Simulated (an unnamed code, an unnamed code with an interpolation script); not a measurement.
Rows from a G0W0 calculation on Si2N2O (Sinoite) (unnamed code; G0W0 on LDA, plane waves, PAW; PAW set soft_1; 4×4×4 mesh, 542 empty bands, screening to 160 eV, PAW set soft_1 files), in eV. Spin-orbit coupling is left out.

```tsv
row	k	band	start	Σx	Σc at the solution	Vxc
A	Γ	c2	11.575	-6.107	-4.345	-11.710
B	Γ	c1	10.154	-7.481	-3.872	-12.348
C	Γ	v2	4.374	-21.570	3.131	-17.284
D	Γ	v3	4.106	-21.155	3.172	-16.795
E	Γ	c3	11.624	-9.267	-4.490	-15.199
F	Γ	v1	5.212	-22.254	3.102	-18.066
```

Q: Give the quasiparticle energies and the shift of each level.

The quasiparticle equation reads E = start + Σx + Σc(E) − Vxc.

```tsv
row	E (eV)	shift (eV)
A	12.833	+1.258
B	11.149	+0.995
C	3.220	−1.155
D	2.917	−1.189
E	13.067	+1.442
F	4.125	−1.086
```

The gap over the computed points goes from 4.94 eV to 7.02 eV.

Limits: not at the basis limit.

Cost of the run (unnamed code, G0W0, LDA, Si2N2O, 10 atoms, k-mesh 4×4×4, cutoff 420 eV, 542 empty bands, screening cutoff 160 eV, contour deformation): 2.7 min of wall time on 1 × NVIDIA H100 80GB HBM3 (shared by up to 6 runs) with 3 threads of AMD EPYC 7R13 (Zen 3), shared host.

[Paths, hosts, dates, memory and timing lines, banners, echoed tables and standing remarks are left out of the program output.]

[Logs are printed without paths, hosts, clocks, repeated set-up lines and the standing remarks that a program may print on its own settings, such as how far it seeks lower states.]

[Runs of the session that timed out or met a known fault of the program may be left out.]

[Hosts, paths, dates, database ids (printed as entryN), source tags and the programs' standing remarks are cut or masked in the printed files.]
